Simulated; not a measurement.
# Angle-resolved view of the (111) face of CsCl-type BaZn (slab Ba6Zn5), part 2 of 3

Aim: the bands that angle-resolved photoemission would see on the (111) face of CsCl-type BaZn (slab Ba6Zn5), and the vacuum level.

DFT, PBEsol, plane-wave PAW, default files, scalar-relativistic (the session's first sound run).

So far, work function, upper face (eV): step 3 (relaxation) 2.28.

### 4. Bands by layer (continued)

From the Fermi level. The planar mean, electrostatic potential by z:

z (Å), planar mean, electrostatic potential (eV) and a bar from the least value:
```
      0.0       2.28 ##############################
      0.5       2.28 ##############################
      1.0       2.28 ##############################
      1.5       2.28 ##############################
      2.0       2.28 ##############################
      2.5       2.27 ##############################
      3.0       2.26 ##############################
      3.5       2.23 ##############################
      4.0       2.15 #############################
      4.5       1.99 #############################
      5.0       1.63 ###########################
      5.5       0.72 ########################
      6.0      -1.82 ##############
      6.5      -3.95 #####
      7.0      -4.30 ####
      7.5      -4.14 ####
      8.0      -3.79 ######
      8.5      -4.07 ####
      9.0      -4.17 ####
      9.5      -5.15 
     10.0      -4.78 ##
     10.5      -4.43 ###
     11.0      -4.04 #####
     11.5      -3.94 #####
     12.0      -3.99 #####
     12.5      -3.76 ######
     13.0      -4.06 #####
     13.5      -4.00 #####
     14.0      -4.23 ####
     14.5      -4.46 ###
     15.0      -5.18 
     15.5      -4.69 ##
     16.0      -4.00 #####
     16.5      -4.00 #####
     17.0      -3.83 #####
     17.5      -4.32 ###
     18.0      -4.32 ###
     18.5      -3.20 ########
     19.0      -0.50 ###################
     19.5       1.25 ##########################
     20.0       1.83 ############################
     20.5       2.08 #############################
     21.0       2.19 ##############################
     21.5       2.24 ##############################
     22.0       2.26 ##############################
     22.5       2.27 ##############################
     23.0       2.28 ##############################
     23.5       2.28 ##############################
     24.0       2.28 ##############################
     24.5       2.28 ##############################
```

Shapes are the site's partial DOS without matrix elements, which overweights lines from ligand s bands. The intensity, Zn L-alpha by emission energy less the core level's binding energy, zero at the Fermi level; read off at these points:

| emission energy less the core level's binding energy (eV) | intensity, Zn L-alpha (% of the unpolarised maximum) |
| --- | --- |
| -29.0 | 0.0948 |
| -28.0 | 0.104 |
| -27.0 | 0.114 |
| -26.0 | 0.125 |
| -25.0 | 0.139 |
| -24.0 | 0.155 |
| -23.0 | 0.175 |
| -22.0 | 0.199 |
| -21.0 | 0.229 |
| -20.0 | 0.265 |
| -19.0 | 0.311 |
| -18.0 | 0.370 |
| -17.0 | 0.449 |
| -16.0 | 0.557 |
| -15.0 | 0.716 |
| -14.0 | 0.956 |
| -13.0 | 1.28 |
| -12.0 | 1.77 |
| -11.0 | 2.71 |
| -10.0 | 4.75 |
| -9.0 | 10.4 |
| -8.0 | 34.5 |
| -7.0 | 98.7 |
| -6.9 | 99.7 |
| -6.0 | 44.8 |
| -5.0 | 12.4 |
| -4.0 | 5.39 |
| -3.0 | 3.00 |
| -2.0 | 1.89 |
| -1.0 | 1.32 |
| 0.0 | 0.975 |
| 1.0 | 0.727 |

Table of broadened DOS, unweighted empty DOS by E, zero at the Fermi level; read off at these points:

E (eV), broadened DOS, unweighted empty DOS (states/eV/cell) and a bar:
```
    -0.93        0.0 
    -0.82        0.0 
    -0.72        0.0 
    -0.62        0.0 
    -0.53        0.1 
    -0.42        0.2 
    -0.33        0.7 #
    -0.23        1.5 ###
    -0.12        2.8 ######
    -0.03        4.5 #########
     0.07        6.3 #############
     0.17        8.0 ################
     0.28        9.5 ###################
     0.38       10.8 ######################
     0.47       11.8 ########################
     0.57       12.6 #########################
     0.68       13.1 ###########################
     0.78       13.4 ###########################
     0.88       13.4 ###########################
     0.97       13.4 ###########################
     1.07       13.3 ###########################
     1.18       13.3 ###########################
     1.27       13.1 ##########################
     1.38       13.0 ##########################
     1.48       13.1 ##########################
     1.57       13.8 ############################
     1.68       14.9 ##############################
```

Recipe: projected DOS times atomic cross section and asymmetry factor (unpolarised light, 90° from the beam), occupied states only, Fermi edge at 77 K, a Lorentzian width of 0.1 eV growing by 0.08 eV per eV of binding energy, and a resolution of 0.45 eV. Each atom is damped by exp[−depth/(λ cos θ)], θ = 60° from the normal, λ from the universal curve. Curves are cut 10 eV under the photon energy, above any shell that the free atom's threshold puts out of reach, or at the lower edge of the window: 11.2 eV at 21.2 eV, 30 eV at 60 eV, 30 eV at 100 eV, 30 eV at 1486.7 eV and 30 eV at 8047.8 eV. A star in tables and legends marks shells that hold the states left over by the projection (5.6 % of the filled ones), a stand-in for orbitals that the files don't project on. Matrix elements of the solid and inelastic losses aren't modelled, nor non-dipole terms, which matter above 3 keV.

How the area divides among the shells (%):

| shell | 21.2 eV | 60 eV | 100 eV | 1486.7 eV | 8047.8 eV |
| --- | --- | --- | --- | --- | --- |
| Ba 5s | 0.0 | 2.2 | 2.2 | 11.8 | 28.9 |
| Ba 6s | 0.6 | 0.3 | 0.2 | 0.8 | 2.1 |
| Ba 5p | 0.0 | 12.5 | 4.3 | 41.8 | 60.3 |
| Zn 4s | 0.7 | 0.9 | 0.7 | 3.0 | 5.1 |
| Zn 3d | 61.0 | 83.1 | 92.5 | 40.9 | 3.0 |
| Ba 5d* | 36.0 | 1.0 | 0.1 | 1.4 | 0.5 |
| Zn 4p* | 1.6 | 0.0 | 0.0 | 0.2 | 0.1 |

Regions along c: top from 15.2 to 22.1 Å, middle from 9.6 to 15.2 Å.

States with weight above 0.08 nearest the zero at K of the zone, within the window kept, -7.0 to 2.6 eV (levels that the program groups as degenerate share a row):

| E (eV) | weight, total | weight, top | weight, middle |
| --- | --- | --- | --- |
| -0.99 | 1.00 | 0.30 | 0.41 |
| -0.83 | 2.00 | 0.32 | 1.37 |
| -0.73 | 1.00 | 0.36 | 0.28 |
| -0.16 | 2.00 | 0.65 | 0.69 |
| 0.38 | 1.00 | 0.35 | 0.29 |
| 0.49 | 2.00 | 0.78 | 0.43 |
| 0.61 | 1.00 | 0.47 | 0.05 |
| 0.98 | 2.00 | 0.68 | 0.63 |
| 1.01 | 1.00 | 0.27 | 0.47 |
| 1.53 | 2.00 | 0.78 | 0.43 |

States with weight above 0.08 nearest the zero at Γ of the zone, within the window kept, -7.0 to 2.6 eV (levels that the program groups as degenerate share a row):

```csv
E (eV),"weight, total","weight, top","weight, middle"
-1.14,2.00,0.36,1.27
-1.05,1.00,0.33,0.35
-0.66,2.00,0.72,0.56
-0.23,1.00,0.43,0.12
0.16,2.00,0.55,0.89
0.26,1.00,0.41,0.15
0.58,2.00,0.25,1.50
0.79,2.00,0.82,0.36
0.82,1.00,0.31,0.34
0.86,2.00,0.78,0.45
```

The largest force component on a free atom is 0.011 eV/Å, so the atoms are at rest for these settings too. At the Fermi level the DOS is 10.92 states/eV a cell.

### 5. With spin–orbit coupling

This step: DFT, PBEsol, plane-wave PAW, default files, with spin-orbit coupling.

Spin–orbit coupling splits and shifts levels of heavy atoms, so the bands are solved again with spinors.

input.yaml reads:

```yaml
crystal:
  lattice:
    - [5.7678888797, 0.0, 0.0]
    - [2.8839444399, 4.995138296, 0.0]
    - [0.0, 0.0, 24.7736538737]
  atoms:
    - { symbol: Ba, position: [0.0, 0.0, 0.7302826512] }
    - { symbol: Zn, position: [0.3333333333, 0.3333333333, 0.6809050461] }
    - { symbol: Ba, position: [0.6666666667, 0.6666666667, 0.6340444746] }
    - { symbol: Zn, position: [0.0, 0.0, 0.595049797] }
    - { symbol: Ba, position: [0.3333333333, 0.3333333333, 0.547524899] }
    - { symbol: Zn, position: [0.6666666667, 0.6666666667, 0.5] }
    - { symbol: Ba, position: [0.0, 0.0, 0.452475101] }
    - { symbol: Zn, position: [0.3333333333, 0.3333333333, 0.404950203] }
    - { symbol: Ba, position: [0.6666666667, 0.6666666667, 0.3659555254] }
    - { symbol: Zn, position: [0.0, 0.0, 0.3190949539] }
    - { symbol: Ba, position: [0.3333333333, 0.3333333333, 0.2697173488] }
kpoints:
  mp_grid: { grid: [6, 6, 1] }
  band_path:
    path:
      - [0.6666666666667, 0.3333333333333, 0.0]
      - [0.0, 0.0, 0.0]
      - [0.5, 0.0, 0.0]
      - [0.6666666666667, 0.3333333333333, 0.0]
    npoints: 20
scf:
  occupations: { method: fermi_dirac, width: 0.05 }
  n_extra_bands: 44
hamiltonian:
  xc: pbesol
  pseudopotentials: { kind: paw_fr }
output:
  forces: true
  write_potential: true
  volumetric_format: []
  fatbands: true
magnetization:
  noncollinear: true
  spin_orbit: true
```

Command:

```console
$ dft run input.yaml --threads 4 --pin off --max-ram 14336MiB --backend cpu --events-out ev --progress --plain --runs-dir out
```

The job ended after 29 min (4 threads of Arm Neoverse V1, shared host; peak memory 9.6 GiB; 1.9 h of CPU time).

This step gave:

* free energy: -51608.5047 eV
* energy at zero smearing: -51608.4578 eV
* smearing term TS: 0.09376 eV
* Fermi energy: 3.219 eV
* work function, upper face: 2.282 eV
* work function, lower face: 2.282 eV

The electronic bands at the labelled points (eV, zero at the Fermi level; # counts the bands kept):

| point | #17 | #18 | #19 | #20 | #21 | #22 | #23 | #24 |
| --- | --- | --- | --- | --- | --- | --- | --- | --- |
| K | -0.72 | -0.72 | -0.17 | -0.17 | -0.14 | -0.14 | 0.38 | 0.38 |
| halfway | -0.51 | -0.51 | -0.40 | -0.40 | -0.37 | -0.37 | -0.15 | -0.15 |
| Γ | -0.68 | -0.68 | -0.64 | -0.64 | -0.23 | -0.23 | 0.12 | 0.12 |
| halfway | -0.59 | -0.59 | -0.37 | -0.37 | -0.26 | -0.26 | -0.18 | -0.18 |
| M | 0.00 | 0.00 | 0.17 | 0.17 | 0.26 | 0.26 | 0.27 | 0.27 |
| halfway | -0.35 | -0.35 | -0.02 | -0.02 | 0.04 | 0.04 | 0.24 | 0.24 |
| K | -0.72 | -0.72 | -0.17 | -0.17 | -0.14 | -0.14 | 0.38 | 0.38 |

Side by side:

```
                      quantity  this run  base run  difference
work function, upper face (eV)    2.2821    2.2815      6.0e-4
work function, lower face (eV)    2.2821    2.2815      6.0e-4
```

Of the bands kept, 8 cross the Fermi level on this path (spinor bands, one electron each).

### 6. With LDA

This step: DFT, LDA, plane-wave PAW, default files, scalar-relativistic.

The run is repeated with LDA on the same cell, to see how much the levels hang on the functional.

Edit input.yaml of step 5 so:

```diff
@@ -19,15 +19,8 @@
   mp_grid: { grid: [6, 6, 1] }
-  band_path:
-    path:
-      - [0.6666666666667, 0.3333333333333, 0.0]
-      - [0.0, 0.0, 0.0]
-      - [0.5, 0.0, 0.0]
-      - [0.6666666666667, 0.3333333333333, 0.0]
-    npoints: 20
 scf:
   occupations: { method: fermi_dirac, width: 0.05 }
-  n_extra_bands: 44
+  n_extra_bands: 22
 hamiltonian:
-  xc: pbesol
-  pseudopotentials: { kind: paw_fr }
+  xc: lda
+  pseudopotentials: { kind: paw }
 output:
@@ -36,5 +29,18 @@
   volumetric_format: []
-  fatbands: true
-magnetization:
-  noncollinear: true
-  spin_orbit: true
+  eigenstates:
+    kpoints:
+      - [-0.33333333, 0.33333333, 0.0]
+      - [-0.375, 0.3125, 0.0]
+      - [-0.41666667, 0.29166667, 0.0]
+      - [-0.45833333, 0.27083333, 0.0]
+      - [0.5, 0.25, 0.0]
+      - [0.45833333, 0.22916667, 0.0]
+      # [... 30 more points ...]
+      - [-0.375, 0.25, 0.0]
+      - [-0.35416667, 0.29166667, 0.0]
+    e_range: [-8.0, 4.0]
+    unfold:
+      supercell_matrix: [[1, 0, 0], [0, 1, 0], [0, 0, 1]]
+      layers:
+        axis: 3
+        edges: [0.108256, 0.385453, 0.385553, 0.614446, 0.614546, 0.891743]
```

Run time: 51 s. Hardware: 4 threads; peak memory 2 GiB.

Numbers from this step:

- free energy: -50908.5012 eV
- energy at zero smearing: -50908.4536 eV
- smearing term TS: 0.09524 eV
- Fermi energy: 3.072 eV
- work function, upper face: 2.436 eV
- work function, lower face: 2.436 eV

A(k,E), total over k along the path and E. Zero: Fermi level.

Values in eV⁻¹, 12 rows by 16 columns, each cell a mean:
```
 8.3  7.6  6.8  6.8  7.2  7.1  6.7  6.8  7.1  7.5  7.3  7.4  7.5  7.6  7.9  8.4
 7.8  8.9  9.0  6.7  4.2  3.2  3.2  3.1  3.4  4.8  7.2  8.3  8.6  9.3  9.0  7.8
 6.6  5.6  5.0  6.3  7.8  8.3  8.1  8.2  8.2  7.6  6.2  6.4  7.2  6.1  5.7  6.7
 3.5  4.8  5.6  5.7  4.7  4.5  4.6  4.6  4.5  4.9  5.9  5.3  4.4  4.9  4.7  3.4
 3.7  2.8  2.5  2.7  3.6  4.1  4.3  4.2  3.9  3.3  2.3  1.8  1.5  1.7  2.6  3.7
 0.3  0.3  0.3  0.3  0.3  0.4  0.5  0.4  0.4  0.3  0.3  0.7  1.0  0.8  0.4  0.3
 0.6  0.6  0.7  1.1  1.6  1.8  1.9  1.9  1.7  1.4  0.9  0.6  0.5  0.5  0.6  0.6
 4.8  4.8  4.2  3.1  2.0  1.6  1.5  1.5  1.8  2.4  3.6  4.6  4.8  4.8  4.8  4.8
 0.4  0.4  0.9  1.5  2.0  1.8  1.6  1.6  2.0  1.9  1.3  0.6  0.4  0.4  0.4  0.4
 0.5  0.5  0.5  0.5  0.6  0.9  1.2  1.1  0.8  0.5  0.5  0.5  0.5  0.5  0.5  0.5
 5.1  5.1  5.1  5.2  5.3  5.3  5.4  5.3  5.3  5.2  5.2  5.1  5.1  5.1  5.1  5.1
21.1 21.1 21.0 21.0 20.9 20.8 20.8 20.8 20.9 20.9 21.0 21.0 21.1 21.1 21.1 21.1
```
Columns: k along the path (Å⁻¹) from 0 to 1.72; rows upwards: E (eV) from -7.7 to 2.86.

Peaks of A(k,E) at the labelled points: for each region the eleven nearest the zero at most, each over 6 % of that point's highest, and the highest may be left out; weight and spread sum the levels within three half widths or 0.3 eV, so near peaks share levels. Peaks of the spectral function, the first 40 of 86 rows:

```
point  weight on  E (eV)  A (1/eV)  weight near the peak  rms spread of levels (eV)
    K      total   -7.02     67.03                    25                      0.046
    K      total   -3.66      10.6                     5                      0.087
    K      total   -0.82     9.207                     4                      0.092
    K      total   -0.18     7.136                     2                          0
    K      total    0.48     9.766                     4                      0.088
    K      total    0.98     9.903                     3                      0.033
    K      total    1.52      8.64                     4                      0.137
    K      total    1.82     13.84                     7                       0.13
    K      total    2.06        12                     7                       0.13
    K      total    2.58     17.19                     6                      0.041
    K        top   -7.04     16.01                 5.301                      0.029
    K        top   -3.68     2.567                 1.292                      0.095
    K        top    -3.5     2.508                 1.292                      0.095
    K        top   -0.78     2.002                 0.973                      0.106
    K        top   -0.18     2.329                 0.656                          0
    K        top     0.5     3.774                 1.606                      0.089
    K        top    0.98     3.241                 0.956                      0.032
    K        top    1.52     3.075                 1.193                       0.13
    K        top    1.84     3.316                  1.85                      0.127
    K        top    2.06     3.767                  1.85                      0.127
    K        top    2.58     6.307                 2.195                       0.04
    K     middle   -6.98     38.48                 14.39                      0.047
    K     middle   -3.64      5.68                 2.414                      0.076
    K     middle   -0.82     5.242                 2.052                      0.077
    K     middle   -0.18     2.471                 0.687                          0
    K     middle    0.98     3.405                 1.085                      0.035
    K     middle    1.82     7.138                 3.201                      0.126
    K     middle    2.06     4.185                 3.201                      0.126
    K     middle    2.58     4.325                 1.517                      0.045
    Γ      total   -1.12     8.763                     3                      0.043
    Γ      total   -0.66     7.341                     2                          0
    Γ      total   -0.26     4.503                     1                          0
    Γ      total    0.18     10.24                     3                      0.024
    Γ      total    0.58     9.918                     7                       0.11
    Γ      total     0.8     15.78                     7                       0.11
    Γ      total     1.5     6.929                     2                      0.019
    Γ      total    2.06     4.635                     3                      0.138
    Γ      total    2.36     8.282                     6                      0.214
    Γ      total    2.64     10.92                     6                      0.194
    Γ        top   -3.86     0.943                 0.274                          0
```

[end of part 2 of 3]

[Logs are printed without paths, hosts, clocks, repeated set-up lines and the standing remarks that a program may print on its own settings, such as how far it seeks lower states.]

[Hosts, paths, dates, database ids (printed as entryN), source tags and the programs' standing remarks are cut or masked in the printed files.]

[Maps of the electrostatic potential energy from the program leave out the sawtooth potential of an applied field or a dipole correction, so their vacuum need not be flat; work functions include it.]
